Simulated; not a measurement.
# BaTiO3 (P4mm): phonons and vibrational spectra

Aim: the phonons of BaTiO3 (P4mm) at a cell relaxed beforehand at this level.

Method: DFT LDA, scalar-relativistic, plane waves, PAW; PAW set soft_1.

The experiments to compare with:

For BaTiO3, tetragonal perovskite (bulk crystal, 300 K), “Soft Modes and Local Structural Transitions in Pb-free Ba(Ti0.8Zr0.2)O3-x(Ba0.7Ca0.3)TiO3 (x = 0.5): Pressure- and Temperature-dependent Raman Studies” (2013, arxiv:1305.1373) gives, by Raman, 488 nm: Raman mode (narrow mode, interpreted as E (or coupled A1)) 512 cm⁻¹ [Lorentzian fit component of overlapping modes; tentative assignment; BTO sample not …].

The database entry behind the starting cell differs from later determinations by our own check (c/a about 0.6 % short), so it need not match the best structure at ambient conditions.

**1. The starting structure**

Symmetry: P4mm, No. 99, tetragonal system. The conventional cell has a = 3.927 Å, b = 3.927 Å, c = 3.975 Å, α = 90.00°, β = 90.00°, γ = 90.00°. Nearest to Ba lie 12 O at 2.75 to 2.83 Å. Ti has 6 O at 1.86 to 2.12 Å nearest. Nearest to O lie 2 Ti at 1.86 to 2.12 Å and 4 Ba at 2.78 Å. O has 2 Ti at 1.97 Å and 4 Ba at 2.75 to 2.83 Å nearest. Farther neighbours and most contacts between anions are not listed.

As a file:

```cif
data_structure
_symmetry_space_group_name_H-M 'P4mm'
_symmetry_Int_Tables_number 99
_cell_length_a 3.9270
_cell_length_b 3.9270
_cell_length_c 3.9746
_cell_angle_alpha 90.000
_cell_angle_beta 90.000
_cell_angle_gamma 90.000
_cell_volume 61.29
loop_
_atom_site_label
_atom_site_type_symbol
_atom_site_symmetry_multiplicity
_atom_site_Wyckoff_symbol
_atom_site_fract_x
_atom_site_fract_y
_atom_site_fract_z
_atom_site_occupancy
Ba1 Ba 1 a 0.00000 0.00000 0.00109 1
Ti1 Ti 1 b 0.50000 0.50000 0.48890 1
O1 O 1 b 0.50000 0.50000 0.02210 1
O2 O 2 c 0.50000 0.00000 0.51546 1
```

**2. Modes at Γ**

The cell comes from relaxations at this level that are not shown. The zone centre is the only wavevector solved here; it holds the modes that light can see, as far as symmetry allows. The response to a homogeneous field gives the Born charges and the dielectric tensor, and its change with displacement the Raman tensors.

input.yaml

```yaml
crystal:
  lattice:
    - [3.9269704377, 0.0, 0.0]
    - [0.0, 3.9269704377, 0.0]
    - [0.0, 0.0, 3.9745611088]
  atoms:
    - { symbol: Ba, position: [0.0, 0.0, 0.0010879549] }
    - { symbol: Ti, position: [0.5, 0.5, 0.4888984683] }
    - { symbol: O, position: [0.5, 0.5, 0.0221032866] }
    - { symbol: O, position: [0.5, 0.0, 0.5154551451] }
    - { symbol: O, position: [0.0, 0.5, 0.5154551451] }
kpoints:
  mp_grid: { grid: [8, 8, 8] }
hamiltonian:
  xc: lda
  pseudopotentials: { kind: paw, paw: { folder: soft_1 }, xc_functional: pbe }
scf:
  occupations: { method: fixed }
output:
  eigenvalues: true
phonons:
  method: dfpt
  dielectric: true
  rigid_motions: translations
  raman: true
```

Run with:

```
$ dft run input.yaml --threads 4 --pin off --max-ram 10240MiB --backend cpu --events-out ev --progress --plain --runs-dir out
```

Numbers of over 12 decimals in the logs are rounded to 6 here.

What it wrote:

```text
Engine: dft, aarch64-unknown-linux-gnu
Pseudopotentials: kind: paw
Pseudopotential: Ba, paw, valence charge 10, recommended cutoff 420 eV (normal), soft_1/Ba.paw
Pseudopotential: Ti, paw, valence charge 12, recommended cutoff 420 eV (normal), soft_1/Ti.paw
Pseudopotential: O, paw, valence charge 6, recommended cutoff 420 eV (normal), soft_1/O.paw
Functional definition: SPW92
  exchange = slater_x
  correlation = pw_c
Crystal: 5 atoms, lattice volume = 61.292 Å³
Basis set: ecut = 420 eV, 1213 PW (Γ), exchange–correlation on 54×54×54 points (8 copies of the dense FFT grid, shifted against one another)
Bands: 25, of which v1, the nominal top of the filled ones, is band 20 counted from 1 (19 counted from 0)
Symmetry: 8 space group operations
k-points: 260 of 512 (irreducible under 1 space group operation, time reversal used)
Non-local potential: Ba, projectors of the file, l = 0: 3, l = 1: 2, l = 2: 2, l = 3: 2
Non-local potential: Ti, projectors of the file, l = 0: 3, l = 1: 2, l = 2: 3, l = 3: 1
Non-local potential: O, projectors of the file, l = 0: 2, l = 1: 2, l = 2: 1
PAW form: soft (Blöchl's): semilocal exchange-correlation on the pseudo side does not see the compensation charge
PAW frozen core: Ba, regenerated for the run's functional, and the local potential with it (the file was generated under x = pbe(κ = 0.804, μ = 0.219515), c = pbe(β = 0.066725))
PAW frozen core: Ti, regenerated for the run's functional, and the local potential with it (the file was generated under x = pbe(κ = 0.804, μ = 0.219515), c = pbe(β = 0.066725))
PAW frozen core: O, regenerated for the run's functional, and the local potential with it (the file was generated under x = pbe(κ = 0.804, μ = 0.219515), c = pbe(β = 0.066725))
PAW one-centre angular grid: Ba, 194 points (default); XC on 64 Gauss nodes
PAW one-centre angular grid: Ti, 590 points (default); XC on 64 Gauss nodes
PAW one-centre angular grid: O, 110 points (default); XC on 64 Gauss nodes
Initial density: superposition of atomic densities (chi_scale 0.1, normalization cell, long waves kept (reshape's long-wave potential 0.00 eV rms))
Initial wavefunctions: pseudopotential atomic-orbital guess
Functional: x = slater, c = lda
SCF iter   1: F=—  HF=-9905.107540 eV  |F-HF|=—  |Δ(HF+E_count)|=         —  Δρ=5.43e-2  dr2=1.88e0  ethr=3.10e-3  ⟨swp⟩=4.7  Hψ=25235  notcnv=0  defer=563
preconditioner: auto → Resta (q_TF=auto, 2.541 Å⁻¹)  ε∞=5.3  [insulator: Δε(μ)=2.208 eV  Ē_g=12.944 eV  n_scr=18 (ndim 8)  ℏωp=26.8 eV  f_vac=0.000  ε∞_Penn≈5.3]
SCF iter   2: F=—  HF=-9904.727708 eV  |F-HF|=—  |Δ(HF+E_count)|=   3.80e-1  Δρ=2.30e-2  dr2=4.10e-1  ethr=3.10e-3  ⟨swp⟩=2.8  Hψ=13170  notcnv=0  defer=285
SCF iter   3: F=—  HF=-9904.649968 eV  |F-HF|=—  |Δ(HF+E_count)|=   7.77e-2  Δρ=8.58e-3  dr2=4.53e-2  ethr=1.03e-3  ⟨swp⟩=2.0  Hψ=11136  notcnv=0  defer=565
SCF iter   4: F=—  HF=-9904.646994 eV  |F-HF|=—  |Δ(HF+E_count)|=   2.97e-3  Δρ=8.75e-3  dr2=4.61e-2  ethr=1.13e-4  ⟨swp⟩=2.9  Hψ=11816  notcnv=0  defer=558
SCF iter   5: F=—  HF=-9904.638336 eV  |F-HF|=—  |Δ(HF+E_count)|=   8.66e-3  Δρ=1.37e-3  dr2=8.60e-4  ethr=1.13e-4  ⟨swp⟩=2.0  Hψ=9647  notcnv=0  defer=611
SCF iter   6: F=—  HF=-9904.638448 eV  |F-HF|=—  |Δ(HF+E_count)|=   1.12e-4  Δρ=3.01e-4  dr2=4.55e-5  ethr=2.15e-6  ⟨swp⟩=2.0  Hψ=9598  notcnv=0  defer=655
SCF iter   7: F=—  HF=-9904.638444 eV  |F-HF|=—  |Δ(HF+E_count)|=   4.27e-6  Δρ=1.61e-4  dr2=1.22e-5  ethr=1.14e-7  ⟨swp⟩=2.0  Hψ=10026  notcnv=0  defer=277
SCF iter   8: F=—  HF=-9904.638442 eV  |F-HF|=—  |Δ(HF+E_count)|=   2.01e-6  Δρ=4.96e-5  dr2=1.12e-6  ethr=3.04e-8  ⟨swp⟩=2.0  Hψ=7990  notcnv=0  defer=260
SCF iter   9: F=—  HF=-9904.638441 eV  |F-HF|=—  |Δ(HF+E_count)|=   7.95e-7  Δρ=9.20e-6  dr2=3.77e-8  ethr=2.81e-9  ⟨swp⟩=2.0  Hψ=8538  notcnv=0  defer=260
[...]
k-point 1: bands = [... 16 lower, 9.1747, 9.9821, 10.2888, 10.2888, 12.4697, 12.9779, 12.9779, 15.0368, ... 1 higher]
  k-point 2: bands = [... 16 lower, 8.8724, 9.3117, 10.1289, 10.1289, 12.5190, 13.5876, 13.5876, 15.0388, ... 1 higher]
  k-point 259: bands = [... 16 lower, 8.2385, 10.4699, 10.4699, 10.5976, 15.0825, 15.0825, 15.1103, 17.4224, ... 1 higher]
--- Phonons (Γ-DFPT): 9 representative perturbations + reference, on 260 of 512 k-points (Σ response iterations 30) ---
  k mesh reduced under 1 symmetry operation, with k and −k counted as one. Each operation leaves every solved perturbation unchanged. A smaller set is not considered because the run solves the response to a homogeneous field
  ASR residual: 1.633e-4 → 0.000e0 eV/Å²; symmetrization residual: 3.364e-5 eV/Å²
  ASR residual per site (eV/Å²): 4.60e-5 1.63e-4 7.87e-5 3.21e-5 3.21e-5
  Γ frequencies (cm⁻¹): -94.93 -94.93 0.00 0.00 0.00 174.16 179.08 179.08 261.40 288.32 288.32 288.62 481.00 481.00 508.51
  ε∞ (high-frequency dielectric tensor):
        6.555552     0.000000    -0.000000
        0.000000     6.555552     0.000000
       -0.000000     0.000000     6.041025
  softest optical mode at Γ: -94.93 cm⁻¹; the repairs (sum rule, projections) moved no ω² at Γ by more than (3.15 cm⁻¹)²
  Born effective charges Z* (e; rows j = field, columns β = displacement):
    site 0:
         2.77309    0.00000   -0.00000
         0.00000    2.77309    0.00000
        -0.00000    0.00000    2.82950
    site 1:
         7.14889    0.00000   -0.00000
         0.00000    7.14889    0.00000
        -0.00000    0.00000    6.26037
    site 2:
        -2.09282    0.00000   -0.00000
         0.00000   -2.09282    0.00000
         0.00000    0.00000   -5.02073
    site 3:
        -2.16869    0.00000    0.00000
         0.00000   -5.66046    0.00000
         0.00000    0.00000   -2.03457
    site 4:
        -5.66046    0.00000    0.00000
         0.00000   -2.16869    0.00000
         0.00000    0.00000   -2.03457
  Z* charge neutrality: 6.444e-4 e pre-enforcement
  solved inside a basis spanned on kpoints, on 8×8×8 k-points: ε∞ is read to err by 2.3e-2, Z* by 2.8e-2 e (field_mesh: kpoints solves on kpoints); Z* is corrected for what the basis lacks
  Raman tensors (in the event stream and the table raman_tensors.tsv): an entry may err by 4.4e-1 Å², one of the second-order susceptibility by 4.4e-1 pm/V (basis, points and sum rule); their sum over the sites missed zero by 5.503e-5 Å² ahead of its enforcement
  optical modes at Γ without the LO–TO term, one row a degenerate level:
      ω (cm⁻¹)  modes    IR ((D/Å)²/amu)  static Raman (Å⁴/amu)  depolarisation
        -94.93      2           157.4645               174.6799           0.750
        174.16      1             8.1853                12.0626           0.011
        179.08      2             3.3208                 0.3162           0.750
        261.40      1            49.6953               895.5347           0.065
        288.32      2             0.2149                24.7099           0.750
        288.62      1             0.0000                 4.5834           0.750
        481.00      2             9.4505                19.1472           0.750
        508.51      1            10.6424               629.6199           0.043
  optical modes at Γ + LO–TO along q̂ = [1.0000, 0.0000, 0.0000]:
      ω (cm⁻¹)  modes    IR ((D/Å)²/amu)  static Raman (Å⁴/amu)  depolarisation
        -94.93      1            78.7323                87.3400           0.750
        174.16      1             8.1853                12.0626           0.011
        176.41      1             0.0188                 3.0874           0.750
        179.08      1             1.6604                 0.1581           0.750
        261.40      1            49.6953               895.5347           0.065
        288.04      1             0.0085                10.0000           0.750
[...]
optical modes at Γ + LO–TO along q̂ = [0.0000, 1.0000, 0.0000]:
      ω (cm⁻¹)  modes    IR ((D/Å)²/amu)  static Raman (Å⁴/amu)  depolarisation
[...]
optical modes at Γ + LO–TO along q̂ = [0.0000, 0.0000, 1.0000]:
      ω (cm⁻¹)  modes    IR ((D/Å)²/amu)  static Raman (Å⁴/amu)  depolarisation
[...]
288.32      2             0.2149                24.7099           0.750
        288.62      1             0.0000                 4.5834           0.750
        458.81      1             4.1203                29.4014           0.005
        481.00      2             9.4505                19.1472           0.750
        711.58      1            64.3284               637.9539           0.060
[key lines of the parts left out:]
SCF converged after 11 iterations
Free energy (F): -9904.638441 eV
Fermi energy:    10.597627 eV
```

Elapsed: 5.4 min, on 4 threads of Arm Neoverse V1, shared host; peak memory 1.9 GiB.

This step gave:

* gap on the k-mesh: 1.852 eV
* volume per atom: 12.26 Å³
* sum-rule residual before enforcement: 1.63e-4 eV/Å²
* miss of the charge sum rule: 6.44e-4 e
* estimated error of the dielectric tensor: 0.02283
* estimated error of the Born charges: 0.02835 e
* point group: 4mm
* highest optical mode at the zone centre (no LO-TO term): 508.5 cm⁻¹
* lowest optical zone-centre mode: -94.93 cm⁻¹
* mean high-frequency dielectric constant: 6.384
* largest Born charge (third of the trace): 6.853 e
* top of the zone-centre spectrum with the field: 711.6 cm⁻¹

Without the LO-TO term. Patterns of degenerate modes are one choice out of their space. Modes at Γ, with each element's share of the kinetic energy (negative means imaginary):

| mode | frequency (cm⁻¹) | symmetry | Ba % | Ti % | O % |
| --- | --- | --- | --- | --- | --- |
| 1 | -94.9 | E | 0 | 45 | 55 |
| 2 | -94.9 | E | 0 | 45 | 55 |
| 3 | 0.0 | acoustic | 59 | 21 | 21 |
| 4 | 0.0 | acoustic | 59 | 21 | 21 |
| 5 | 0.0 | acoustic | 59 | 21 | 21 |
| 6 | 174.2 | A1 | 40 | 18 | 41 |
| 7 | 179.1 | E | 41 | 33 | 26 |
| 8 | 179.1 | E | 41 | 33 | 26 |
| 9 | 261.4 | A1 | 1 | 61 | 38 |
| 10 | 288.3 | E | 0 | 0 | 100 |
| 11 | 288.3 | E | 0 | 0 | 100 |
| 12 | 288.6 | B1 | 0 | 0 | 100 |
| 13 | 481.0 | E | 0 | 1 | 99 |
| 14 | 481.0 | E | 0 | 1 | 99 |
| 15 | 508.5 | A1 | 0 | 0 | 100 |

Displacements in mode 2 (-94.9 cm⁻¹), the largest set to 1:
```
Ba1  0.00  0.02  0.00
Ti2 -0.03  0.72  0.00
O3   0.03 -0.60  0.00
O4   0.03 -1.00  0.00
O5   0.05 -0.71  0.00
```

Displacements in mode 13 (481.0 cm⁻¹), the largest set to 1:
```
Ba1  0.00 -0.01  0.00
Ti2  0.00  0.09  0.00
O3   0.00 -0.59  0.00
O4   0.00  1.00  0.00
O5   0.00 -0.63  0.00
```

Optical modes at the zone centre, without and with the macroscopic field of the longitudinal modes; each column is sorted by frequency, so a row need not hold one and the same mode. Modes with and without the field, by row:

| rank among optical modes | no field (cm⁻¹) | q along (1, 0, 0) (cm⁻¹) | q along (0, 0, 1) (cm⁻¹) |
| --- | --- | --- | --- |
| 1 | -94.9 | -94.9 | -94.9 |
| 2 | -94.9 | 174.2 | -94.9 |
| 3 | 174.2 | 176.4 | 179.1 |
| 4 | 179.1 | 179.1 | 179.1 |
| 5 | 179.1 | 261.4 | 187.3 |
| 6 | 261.4 | 288 | 288.3 |
| 7 | 288.3 | 288.3 | 288.3 |
| 8 | 288.3 | 288.6 | 288.6 |
| 9 | 288.6 | 454.1 | 458.8 |
| 10 | 481 | 481 | 481 |
| 11 | 481 | 508.5 | 481 |
| 12 | 508.5 | 685.3 | 711.6 |

Born charge (rows field, columns displacement) (e), principal values of the symmetric part by kind of site:

| atom | atoms with these values | low | middle | high | mean |
| --- | --- | --- | --- | --- | --- |
| Ba1 | 1 | 2.77 | 2.77 | 2.83 | 2.79 |
| Ti2 | 1 | 6.26 | 7.15 | 7.15 | 6.85 |
| O3 | 1 | -5.02 | -2.09 | -2.09 | -3.07 |
| O4 | 2 | -5.66 | -2.17 | -2.03 | -3.29 |

In full for Ba1:

```
2.77 0.00 0.00
0.00 2.77 0.00
0.00 0.00 2.83
```

High-frequency dielectric tensor:

```
6.56 0.00 0.00
0.00 6.56 0.00
0.00 0.00 6.04
```

Transverse modes; imaginary modes are left out. Infrared lines, with heights relative to the strongest:

| position (cm⁻¹) | relative intensity |
| --- | --- |
| 174 | 16 |
| 179 | 6.7 |
| 261 | 100 |
| 288 | 0.4 |
| 289 | 0.0 |
| 481 | 19 |
| 508 | 21 |

Activity x (w_L - w)^4 (n + 1)/w, 532 nm, 300 K; imaginary modes are left out; the tensors are static ones, while 532 nm light lies above the computed direct gap, where resonance would change the heights; modes without the macroscopic field alone. Lines of the Raman spectrum (strongest = 100):

```csv
position (cm⁻¹),relative intensity
174,2.6
179,0.1
261,100
288,2.4
289,0.4
481,0.9
508,27
```

Static second-order susceptibility (pm/V), twice the coefficient d of second-harmonic generation. Second order susceptibility, by row:

| field along | xx | yy | zz | yz | xz | xy |
| --- | --- | --- | --- | --- | --- | --- |
| x | 0 | 0 | 0 | 0 | 17.1 | 0 |
| y | 0 | 0 | 0 | 17.1 | 0 | 0 |
| z | 17.1 | 17.1 | 36.36 | 0 | 0 | 0 |

Before it was imposed, the acoustic sum rule was missed by 1.6e-4 eV/Å² and the charge sum rule by 6.4e-4 e. Small misses are needed for a sound result but don't prove that mesh and cutoff are converged. The lowest optical mode is imaginary, 94.9i cm⁻¹, so the energy falls along it.

**3. Isotope substitution, element Ba, natural mass 137.327 amu**

An isotope changes the mass and not the force constants, so no new electronic calculation is needed; the shifts show which modes move this element.

The same force constants with the mass of Ba changed from 137.327 to 133.905 u (phonopy, no LO-TO term). Both lists are sorted by frequency; levels can cross, so a row need not hold one and the same mode. Modes under 3 cm⁻¹ are left out. Isotope shifts, by row:

| q | rank | natural mass (cm⁻¹) | changed mass (cm⁻¹) |
| --- | --- | --- | --- |
| 0 0 0 | 1 | -94.93 | -94.93 |
| 0 0 0 | 2 | -94.93 | -94.93 |
| 0 0 0 | 6 | 174.2 | 175.1 |
| 0 0 0 | 7 | 179.1 | 180 |
| 0 0 0 | 8 | 179.1 | 180 |
| 0 0 0 | 9 | 261.4 | 261.4 |
| 0 0 0 | 10 | 288.3 | 288.3 |
| 0 0 0 | 11 | 288.3 | 288.3 |
| 0 0 0 | 12 | 288.6 | 288.6 |
| 0 0 0 | 13 | 481 | 481 |
| 0 0 0 | 14 | 481 | 481 |
| 0 0 0 | 15 | 508.5 | 508.5 |

A mode of this element alone would shift by +1.27 %. The highest zone-centre frequency without the field goes from 508.5 to 508.5 cm⁻¹ (+0.0 %).

**4. Another isotope, element O, natural mass 15.999 amu**

The same for O, from 16.00 to 18.00 u.

The same force constants with the mass of O changed from 15.999 to 17.999 u (phonopy, no LO-TO term). Both lists are sorted by frequency; levels can cross, so a row need not hold one and the same mode. Modes under 3 cm⁻¹ are left out. Isotope shifts, by row:

```
    q  rank  natural mass (cm⁻¹)  changed mass (cm⁻¹)
0 0 0     1               -94.93               -91.92
0 0 0     2               -94.93               -91.92
0 0 0     6                174.2                169.8
0 0 0     7                179.1                176.4
0 0 0     8                179.1                176.4
0 0 0     9                261.4                  256
0 0 0    10                288.3                271.8
0 0 0    11                288.3                271.8
0 0 0    12                288.6                272.1
0 0 0    13                  481                453.9
0 0 0    14                  481                453.9
0 0 0    15                508.5                479.4
```

A mode of this element alone would shift by -5.72 %. The highest zone-centre frequency without the field goes from 508.5 to 479.4 cm⁻¹ (-5.7 %).

**5. Isotope substitution, element Ti, natural mass 47.867 amu**

The same for Ti, from 47.87 to 49.94 u.

A mode of this element alone would shift by -2.10 %. The highest zone-centre frequency without the field goes from 508.5 to 508.5 cm⁻¹ (+0.0 %).

**6. What came out**

| Quantity | Value |
| --- | --- |
| space group (within 0.01 Å) | P4mm |
| volume per atom | 12.3 Å³ |
| gap on the k-mesh | 1.85 eV |
| highest optical mode at the zone centre (no LO-TO term) | 509 cm⁻¹ |
| top of the zone-centre spectrum with the field | 712 cm⁻¹ |
| lowest optical zone-centre mode | -94.9 cm⁻¹ |
| mean high-frequency dielectric constant | 6.38 |
| largest Born charge (third of the trace) | 6.85 e |
| imaginary modes at Γ (the only wavevector solved) | yes |

What this shows: A zone-centre mode is imaginary (94.9i cm⁻¹), so this structure is not a minimum of the energy. Without the field, the optical modes at Γ span -95 to 509 cm⁻¹ (negative means imaginary). No dispersion was computed. The highest mode in this list at Γ, 508.5 cm⁻¹, is mostly motion of O (100 % of the kinetic energy). With the macroscopic field of the longitudinal modes the top of the zone-centre spectrum lies at 712 cm⁻¹, against 509 cm⁻¹ without it. Among the real modes, the strongest infrared line is at 261 cm⁻¹. Averaged over orientations, the strongest Raman line at 532 nm and 300 K is at 261 cm⁻¹, among the modes without the field; their longitudinal partners can be Raman active too. The tensors are the static, non-resonant ones, while 532 nm light (2.33 eV) lies above the computed gap. Spin-orbit coupling is left out, which can matter for the heavy elements here. The PAW files were made for PBE and serve the other functionals too. These are harmonic frequencies at zero temperature: anharmonic shifts, linewidths and thermal expansion are left out.

Calculation against experiment:

| quantity | measured | LDA, PAW; PAW set soft_1 |
| --- | --- | --- |
| Raman mode, narrow mode, interpreted as … (cm⁻¹) | 512 | 481 (-6.1 %) |

Measured values from arxiv:1305.1373 (2013).

**Verdict.** The Raman mode is off by -6.1 %: fair agreement. The grades are ours: good and fair within 3 and 7 % for the Raman mode. 2 further measured lines are left out: they lack a usable label, or no computed mode of their label or degeneracy could be paired (by label, or within 15 % without labels). For Raman mode the calculation has a static lattice, without zero-point motion or thermal motion (measured at up to 300 K).

[Logs are printed without paths, hosts, clocks, repeated set-up lines and the standing remarks that a program may print on its own settings, such as how far it seeks lower states.]

[Hosts, paths, dates, database ids (printed as entryN), source tags and the programs' standing remarks are cut or masked in the printed files.]
